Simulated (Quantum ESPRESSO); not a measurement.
Some values are withheld and marked by numbers in brackets.

```cif
data_mnse
_symmetry_space_group_name_H-M 'P6_3/mmc'
_symmetry_Int_Tables_number 194
_cell_length_a 3.8594
_cell_length_b 3.8594
_cell_length_c 5.9724
_cell_angle_alpha 90.000
_cell_angle_beta 90.000
_cell_angle_gamma 120.000
_cell_volume 77.04
loop_
_atom_site_label
_atom_site_type_symbol
_atom_site_symmetry_multiplicity
_atom_site_Wyckoff_symbol
_atom_site_fract_x
_atom_site_fract_y
_atom_site_fract_z
_atom_site_occupancy
Mn1 Mn 2 a 0.00000 0.00000 0.00000 1
Se1 Se 2 d 0.66667 0.33333 0.25000 1
_calc_subject 'MnSe: exchange couplings by hand from total energies'
_calc_method 'PBE; plane waves with GBRV 1.5 PBE potentials, no spin-orbit coupling'
_calc_program 'Quantum ESPRESSO 7.5'
_calc_settings_of_one_run 'GBRV 1.5 PBE, potential files Mn: mn_pbe_v1.5.uspp.F.UPF, Se: se_pbe_v1.uspp.F.UPF, cutoff 544.23 eV, 6×6×6 k-mesh, 34 bands, Gaussian occupations, smearing width 0.1 eV, collinear spin, SCF threshold 8.00e-9, mesh matched on, starting moments 4.5 4.5 0 0 μB'
_calc_cost '4 runs, 11 min in all on 2 MPI ranks of Arm Neoverse V1, shared host (the runs of this entry)'
_calc_notes 'The run is spin-polarised, with a total moment of 8.77 μB a cell (absolute 8.78).'
_calc_j1_mn_mn_at_2p99_a '-44.2 meV'
_calc_j2_mn_mn_at_3p86_a '-10.4 meV'
_calc_largest_miss_on_the_orders_left_out '[1]'
```

**Question.** What are the withheld values?

[1] largest miss on the orders left out (MnSe): 71 meV. The model misses the order left out by 71 meV, 70 % of the largest energy difference, so it fails: these couplings alone don't describe the crystal.

[Logs and program files are shortened in this print: banners, set-up blocks, solver, clock and traceback lines can be left out without a mark of their own.]

[Logs are printed without paths, hosts, clocks, repeated set-up lines and the standing remarks that a program may print on its own settings, such as how far it seeks lower states.]

[Hosts, paths, dates, database ids (printed as entryN), source tags and the programs' standing remarks are cut or masked in the printed files.]

[Where a cell is said to come from a database of computed structures, the database is the Materials Project.]
